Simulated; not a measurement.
# Monolayer ScHCl: surface electronic structure, part 2 of 2

How far below the vacuum do the levels of monolayer ScHCl lie, and where along the normal do they sit?

DFT, LDA, plane-wave PAW, default files, scalar-relativistic.

So far, work function, upper face (eV): step 3 (relaxing the atoms) 4.01.

**4. Bands by layer (continued)**

The intensity has structure finer than the step of the table below, so its rows give means over 1 eV, whole bins alone (the curve runs from -30.0 to 1.43 eV). Peaks (eV: height): Cl K-beta -5.3: 99.9; Cl K-beta, E along x -5.0: 106; Cl K-beta, E along y -5.0: 106; Cl K-beta, E along z -5.8: 134; Cl L2,3 -17.2: 99.2.

Shapes are the site's partial DOS without matrix elements, which overweights lines from ligand s bands. Table of intensity by emission energy less the core level's binding energy, zero at the Fermi level; means over each step; values in % of the unpolarised maximum:

```
emission energy less the core level's binding energy (eV)  Cl K-beta  Cl K-beta, E along x  Cl K-beta, E along y  Cl K-beta, E along z  Cl L2,3  Sc L-alpha
                                                      -29      0.574                 0.529                 0.529                 0.662    0.496       0.694
                                                      -28      0.535                 0.516                 0.516                 0.573    0.417       0.606
                                                      -27      0.236                 0.231                 0.231                 0.247    0.196       0.165
                                                      -26      0.160                 0.157                 0.157                 0.165    0.190      0.0910
                                                      -25      0.144                 0.142                 0.142                 0.147    0.224      0.0757
                                                      -24      0.145                 0.144                 0.144                 0.148    0.287      0.0762
                                                      -23      0.155                 0.154                 0.154                 0.157    0.390      0.0854
                                                      -22      0.171                 0.170                 0.170                 0.172    0.567       0.104
                                                      -21      0.193                 0.192                 0.192                 0.194    0.908       0.140
                                                      -20      0.223                 0.222                 0.222                 0.224     1.70       0.218
                                                      -19      0.270                 0.270                 0.270                 0.272     4.39       0.456
                                                      -18      0.390                 0.390                 0.390                 0.390     28.0        2.12
                                                      -17      0.530                 0.513                 0.513                 0.563     76.3        6.49
                                                      -16      0.466                 0.458                 0.458                 0.480     12.6        1.42
                                                      -15      0.519                 0.518                 0.518                 0.519     2.97       0.439
                                                      -14      0.642                 0.644                 0.644                 0.638     1.34       0.298
                                                      -13      0.835                 0.840                 0.840                 0.825    0.763       0.284
                                                      -12       1.14                  1.15                  1.15                  1.12    0.497       0.328
                                                      -11       1.68                  1.70                  1.70                  1.63    0.356       0.435
                                                      -10       2.75                  2.80                  2.80                  2.65    0.280       0.672
                                                       -9       5.76                  5.84                  5.84                  5.59    0.338        1.42
                                                       -8       19.3                  21.6                  21.6                  14.7     1.10        7.85
                                                       -7       49.7                  54.1                  54.1                  41.1     1.08        22.2
                                                       -6       85.3                  70.2                  70.2                   116     1.37        43.1
                                                       -5       91.4                  96.4                  96.4                  81.4    0.758        56.3
                                                       -4       33.7                  36.6                  36.6                  27.8    0.184        15.1
                                                       -3       8.25                  8.44                  8.44                  7.87   0.0860        3.69
                                                       -2       4.42                  4.37                  4.37                  4.53    0.105        34.0
                                                       -1       3.19                  2.97                  2.97                  3.61   0.0975        60.2
                                                        0       1.65                  1.60                  1.60                  1.72   0.0728        19.7
```

Table of broadened DOS, unweighted empty DOS by E, zero at the Fermi level; read off at these points:

| E (eV) | broadened DOS, unweighted empty DOS (states/eV/cell) |
| --- | --- |
| -0.93 | 1.3e-5 |
| -0.82 | 9.4e-5 |
| -0.72 | 5.4e-4 |
| -0.62 | 0.00259 |
| -0.53 | 0.0102 |
| -0.42 | 0.0334 |
| -0.33 | 0.0913 |
| -0.23 | 0.210 |
| -0.12 | 0.411 |
| -0.03 | 0.697 |
| 0.07 | 1.05 |
| 0.17 | 1.46 |
| 0.28 | 1.90 |
| 0.38 | 2.38 |
| 0.47 | 2.85 |
| 0.57 | 3.29 |
| 0.68 | 3.67 |
| 0.78 | 4.03 |
| 0.88 | 4.42 |
| 0.97 | 4.80 |
| 1.07 | 5.04 |
| 1.18 | 5.03 |
| 1.27 | 4.78 |
| 1.38 | 4.40 |
| 1.48 | 4.06 |
| 1.57 | 3.87 |
| 1.68 | 3.83 |

Recipe: projected DOS times atomic cross section and asymmetry factor (unpolarised light, 45° from the beam), occupied states only, Fermi edge at 300 K, a Lorentzian width of 0.2 eV growing by 0.03 eV per eV of binding energy, and a resolution of 0.2 eV. Each atom is damped by exp[−depth/(λ cos θ)], θ = 0° from the normal, λ from the universal curve. Curves are cut 10 eV under the photon energy, above any shell that the free atom's threshold puts out of reach, or at the lower edge of the window: 7.3 eV at 21.2 eV, 30 eV at 150 eV, 30 eV at 1486.7 eV, 30 eV at 5950 eV and 30 eV at 8047.8 eV. A star in tables and legends marks shells that hold the states left over by the projection (0.5 % of the filled ones), a stand-in for orbitals that the files don't project on. Matrix elements of the solid and inelastic losses aren't modelled, nor non-dipole terms, which matter above 3 keV.

How the area divides among the shells (%):

```csv
shell,21.2 eV,150 eV,1486.7 eV,5950 eV,8047.8 eV
Cl 3s,0.0,7.8,17.1,34.3,39.3
Cl 3p,61.1,27.4,17.3,11.0,9.7
Sc 4s,0.1,0.3,0.7,1.6,1.9
Sc 3p,0.0,50.2,63.8,52.8,48.9
Sc 3d,31.4,13.8,1.1,0.2,0.1
H 1s,7.4,0.3,0.0,0.0,0.0
```

Regions along c: top from 11.8 to 17.2 Å, middle from 8.9 to 11.8 Å. The top region's edge passes close to a layer, so the weights are only a guide.

States with weight above 0.08 nearest the zero at K of the zone, within the window kept, -7.9 to 2.5 eV (levels that the program groups as degenerate share a row):

| E (eV) | weight, total | weight, top | weight, middle |
| --- | --- | --- | --- |
| -6.79 | 2.00 | 0.85 | 0.30 |
| -6.39 | 2.00 | 0.90 | 0.19 |
| -5.61 | 1.00 | 0.45 | 0.10 |
| -5.57 | 1.00 | 0.46 | 0.08 |
| -5.36 | 2.00 | 0.29 | 1.41 |
| -1.54 | 1.00 | 0.11 | 0.78 |
| 1.35 | 2.00 | 0.45 | 1.08 |
| 1.80 | 1.00 | 0.16 | 0.66 |
| 2.20 | 2.00 | 0.39 | 1.20 |

States with weight above 0.08 nearest the zero at Γ of the zone, within the window kept, -7.9 to 2.5 eV (levels that the program groups as degenerate share a row):

| E (eV) | weight, total | weight, top | weight, middle |
| --- | --- | --- | --- |
| -7.22 | 1.00 | 0.32 | 0.37 |
| -5.06 | 1.00 | 0.36 | 0.29 |
| -4.48 | 2.00 | 0.93 | 0.13 |
| -4.43 | 2.00 | 0.94 | 0.11 |
| -3.98 | 1.00 | 0.25 | 0.50 |
| 0.55 | 2.00 | 0.31 | 1.36 |
| 0.56 | 1.00 | 0.21 | 0.56 |
| 1.04 | 2.00 | 0.33 | 1.33 |
| 1.57 | 2.00 | 0.46 | 1.07 |

States with weight above 0.08 nearest the zero at M of the zone, within the window kept, -7.9 to 2.5 eV (levels that the program groups as degenerate share a row):

| E (eV) | weight, total | weight, top | weight, middle |
| --- | --- | --- | --- |
| -7.30 | 1.00 | 0.47 | 0.06 |
| -5.90 | 1.00 | 0.34 | 0.31 |
| -5.78 | 1.00 | 0.39 | 0.21 |
| -5.32 | 1.00 | 0.13 | 0.73 |
| -5.23 | 1.00 | 0.27 | 0.46 |
| -5.03 | 1.00 | 0.48 | 0.04 |
| -5.00 | 1.00 | 0.48 | 0.04 |
| -1.67 | 1.00 | 0.15 | 0.69 |
| -0.08 | 1.00 | 0.24 | 0.52 |
| 1.15 | 1.00 | 0.18 | 0.63 |

The largest force component on a free atom is 0.102 eV/Å. The relaxation held a dispersion term that this run leaves out, so the two needn't agree; the term doesn't enter the levels. At the Fermi level the DOS is 1.10 states/eV a cell, and on the broadened curves Sc 3d holds 92 % of the total there.

**5. A slab without images along the normal**

Cutting the Coulomb interaction along the normal removes the images by another route.

Input file input.yaml:

```yaml
crystal:
  lattice:
    - [3.3645540609, 0.0, 0.0]
    - [-1.6822770304, 2.9137892891, 0.0]
    - [0.0, 0.0, 20.7437988004]
  atoms:
    - { symbol: Cl, position: [0.3333333333, 0.6666666667, 0.6360182682] }
    - { symbol: Sc, position: [0.6666666667, 0.3333333333, 0.5597747361] }
    - { symbol: H, position: [0.0, 0.0, 0.5347533456] }
    - { symbol: H, position: [0.6666666667, 0.3333333333, 0.4652466544] }
    - { symbol: Sc, position: [0.0, 0.0, 0.4402252639] }
    - { symbol: Cl, position: [0.3333333333, 0.6666666667, 0.3639817318] }
  periodic: [true, true, false]
kpoints:
  mp_grid: { grid: [12, 12, 1] }
scf:
  occupations: { method: fermi_dirac, width: 0.05 }
  n_extra_bands: 8
hamiltonian:
  xc: lda
  pseudopotentials: { kind: paw }
output:
  forces: true
  write_potential: true
  volumetric_format: []
  dos:
    projected: true
    de: 0.05
    e_range: [-30, 12]
    method: { smearing: { sigma: 0.15, scheme: gaussian } }
```

Started as:

```sh
$ dft run input.yaml --threads 2 --pin off --max-ram 4096MiB --backend cpu --events-out ev --progress --plain --runs-dir out
```

Wall time 8.4 s (2 threads of Arm Neoverse V1, shared host); peak memory 0.56 GiB.

This step gave:

```
smearing term TS : 0.008820 eV
Fermi energy     : -4.014 eV
```

The DOS has structure finer than the step of the table below, so its rows give means over 1 eV, whole bins alone (the curve runs from -30.0 to 2.23 eV). Peaks (eV: height): total -28.5: 28.0, -17.1: 7.79, -5.2: 8.56, 1.1: 6.97; Cl 3p -7.0: 2.33, -5.9: 4.48, -5.1: 5.30; Sc 3d -1.5: 2.49, 0.6: 3.98, 1.1: 5.98, 1.8: 3.96; H 1s -28.7: 0.273, -7.5: 0.857, -5.9: 0.563, -5.3: 2.09; Sc 4s -17.5: 0.350, -7.5: 0.570, -1.5: 0.103.

* holds the states left over by the projection beside any projected weight of its own. DOS against E, zero at the Fermi level; means over each step; 7 of 8 lines; values in states/eV/cell:

```csv
E (eV),total,Cl 3p,Sc 3d,H 1s,Sc 4s,Sc 4p*,Cl 3s
-29,6.55,0.0335,0.0169,0.0765,0.0171,0,0.0198
-28,5.45,0.0203,0.00951,0.00795,0.00758,0,0.00674
-27,0,0,0,0,0,0,0
-26,0,0,0,0,0,0,0
-25,0,0,0,0,0,0,0
-24,0,0,0,0,0,0,0
-23,0,0,0,0,0,0,0
-22,0,0,0,0,0,0,0
-21,0,0,0,0,0,0,0
-20,0,0,0,0,0,0,0
-19,0,0,0,0,0,0,0
-18,0.451,0.00145,0.00605,5.6e-4,0.0623,0.00510,0.375
-17,3.55,0.0143,0.161,0.00362,0.153,0.0364,3.18
-16,9.3e-5,0,0,0,0,8.5e-7,8.6e-5
-15,0,0,0,0,0,0,0
-14,0,0,0,0,0,0,0
-13,0,0,0,0,0,0,0
-12,0,0,0,0,0,0,0
-11,0,0,0,0,0,0,0
-10,0,0,0,0,0,0,0
-9,0.0108,0.00217,2.8e-4,0.00404,0.00346,1.6e-4,6.4e-4
-8,1.01,0.322,0.0821,0.317,0.237,0.0193,0.0304
-7,2.82,1.81,0.340,0.376,0.214,0.0464,0.0256
-6,4.81,3.58,0.651,0.378,0.0923,0.0701,0.0376
-5,6.46,4.23,0.991,1.08,0.0390,0.104,0.0163
-4,0.892,0.571,0.150,0.158,0.00219,0.00948,0.00138
-3,4.6e-5,2.5e-5,8.5e-6,1.2e-5,0,3.4e-7,0
-2,0.590,0.0352,0.497,0.00227,0.0207,0.0335,0.00112
-1,1.13,0.0499,0.974,0.00846,0.0419,0.0538,0.00104
0,1.20,0.0355,1.10,0.00212,0.00474,0.0497,0.00270
1,4.51,0.312,3.97,0.00384,0.0299,0.181,0.0129
```

Maxima picked by a test of local sharpness, so broad peaks and shoulders can be missing; peaks within 0.45 eV of a curve's cut are left out. Valence peaks, by row:

```
photon energy (eV)  binding energy (eV)  height (% of the maximum within 13 eV)  main shell  its share (%)
              21.2                 5.85                                   79.46       Cl 3p          76.55
              21.2                 5.15                                     100       Cl 3p          66.69
              21.2                  1.5                                   30.48       Sc 3d          93.02
              21.2                 0.15                                    8.68       Sc 3d          95.16
               100                 28.5                                   341.9       Sc 3p          99.13
               100                17.05                                   68.01       Cl 3s          87.99
               100                 6.95                                   40.78       Cl 3p          72.22
               100                 5.85                                   83.39       Cl 3p          69.41
               100                 5.15                                     100       Cl 3p           63.4
               100                  1.5                                   51.83       Sc 3d          95.85
               100                 0.15                                    14.9       Sc 3d          97.18
              1487                 28.5                                    1451       Sc 3p          99.67
              1487                 17.1                                   323.9       Cl 3s          98.89
              1487                    7                                   47.47       Cl 3p          90.24
              1487                 5.85                                   91.44       Cl 3p          92.18
              1487                 5.05                                     100       Cl 3p          94.38
              1487                  1.5                                   9.399       Sc 3d          56.66
              5950                 28.5                                    1847       Sc 3p          99.36
              5950                 17.1                                    1081       Cl 3s          99.17
              5950                  7.4                                    55.4       Cl 3p          55.96
              5950                    7                                   54.67       Cl 3p          76.61
              5950                 5.85                                   98.42       Cl 3p          83.73
              5950                  5.1                                     100       Cl 3p          91.82
              5950                  1.5                                   8.623       Sc 4s          36.62
```

The planar mean, electrostatic potential oscillates, so the rows of the table below give means over windows of 1 Å about each position, cut where the curve ends. Its maxima inside the range that stand out by 2 % of the span (Å: eV): 8.3: -5.42, 10.4: -0.220, 12.4: -5.41. Its minima: 7.6: -9.36, 9.2: -13.5, 11.5: -13.5, 13.2: -9.35.

From the Fermi level. Table of planar mean, electrostatic potential by z; means over each step:

z (Å), planar mean, electrostatic potential (eV) and a bar from the least value:
```
        0        4.0 ##############################
        1        4.0 ##############################
        2        4.0 ##############################
        3        4.0 ##############################
        4        4.0 ##############################
        5        4.0 ##############################
        6        3.6 #############################
        7       -3.1 ################
        8       -7.4 ########
        9      -11.4 
       10       -4.1 ##############
       11       -7.2 ########
       12       -9.7 ###
       13       -7.9 #######
       14       -0.2 ######################
       15        3.9 ##############################
       16        4.0 ##############################
       17        4.0 ##############################
       18        4.0 ##############################
       19        4.0 ##############################
       20        4.0 ##############################
       21        4.0 ##############################
       22        4.0 ##############################
       23        4.0 ##############################
       24        4.0 ##############################
       25        4.0 ##############################
       26        4.0 ##############################
       27        4.0 ##############################
       28        4.0 ##############################
       29        4.0 ##############################
       30        4.0 ##############################
       31        4.0 ##############################
       32        4.0 ##############################
       33        4.0 ##############################
       34        4.0 ##############################
```

Spectra as before, but with a recipe of its own (widths, and in some runs the light), which changes peak heights and what is resolved: Gaussian 0.1 eV, Lorentzian 0.2 eV plus 0 times the binding energy, unpolarised light, analyser at 54.7°, emission 0° from the normal, Fermi edge at 77 K; some photon energies differ too.

The work function move by 0.00 eV at most against the base run, so this change doesn't matter for them.

**6. Other settings**

This step: DFT, LDA, plane-wave PAW, default files, scalar-relativistic; changed: basis.ecutwfc = "250 eV", crystal.symmetry = {"detect": false}.

Other settings are tried.

input.yaml, as its differences from that of step 5:

```diff
@@ -12,3 +12,3 @@
     - { symbol: Cl, position: [0.3333333333, 0.6666666667, 0.3639817318] }
-  periodic: [true, true, false]
+  symmetry: { detect: false }
 kpoints:
@@ -30 +30,3 @@
     method: { smearing: { sigma: 0.15, scheme: gaussian } }
+basis:
+  ecutwfc: "250 eV"
```

Elapsed: 12 s, on 2 threads; peak memory 0.41 GiB.

Residual by cycle:

cycle, log10 residual and a bar from the least value:
```
        1       -0.9 ##############################
        2       -1.0 ##############################
        3       -2.1 #########################
        4       -4.1 ################
        5       -4.8 #############
        6       -6.3 #######
        7       -7.8
```

The run finished with changed settings (basis.ecutwfc = "250 eV" and crystal.symmetry = {"detect": false}); it serves as a test.

The two runs compared:

| quantity | this run | sound run | difference |
| --- | --- | --- | --- |
| free energy (eV) | -6305.1 | -6306.2 | 1.04 |
| energy at zero smearing (eV) | -6305.1 | -6306.2 | 1.04 |
| smearing term TS (eV) | 0.0090202 | 0.0088205 | 2.0e-4 |
| Fermi energy (eV) | 1.5520 | 1.5576 | -0.00558 |
| gap by band count (eV) | -0.62610 | -0.63384 | 0.00773 |
| symmetry operations | 1 | 12 | -11 |
| share of occupied states in no projected shell (of the occupied states in the window) | 0.0053 | 0.0054 | -1.0e-4 |
| DOS at the Fermi level (states/eV/cell) | 1.1228 | 1.1035 | 0.0193 |
| work function, upper face (eV) | 4.0258 | 4.0138 | 0.0120 |
| work function, lower face (eV) | 4.0258 | 4.0138 | 0.0120 |

**7. Outcome**

```
work function : 4.01 eV
```

The Fermi level of monolayer ScHCl lies 4.01 eV below the vacuum. At 1486.7 eV the valence spectrum has its highest listed peaks within 13 eV at 5.1 eV (Cl 3p), 5.8 eV (Cl 3p) and 7.0 eV (Cl 3p), and the deeper Sc 3p line at 28.5 eV is higher still (without the spin–orbit splitting that a measurement shows). The shell named is the one with most of the intensity, cross sections included, not always the one with most states there. In the main run, from 1486.7 eV towards hard X-rays the Cl 3s share grows by 22 points, as its cross section falls more slowly with photon energy than those of the shells it gains on. With Coulomb interaction cut along the normal, the work function stays within 0.02 eV. The structure comes from a computed Materials Project entry, not from a measurement. Small or evenly spaced maxima in the DOS and spectra can be ripples of the k-mesh.

[Logs are printed without paths, hosts, clocks, repeated set-up lines and the standing remarks that a program may print on its own settings, such as how far it seeks lower states.]

[Hosts, paths, dates, database ids (printed as entryN), source tags and the programs' standing remarks are cut or masked in the printed files.]

[Maps of the electrostatic potential energy from the program leave out the sawtooth potential of an applied field or a dipole correction, so their vacuum need not be flat; work functions include it.]
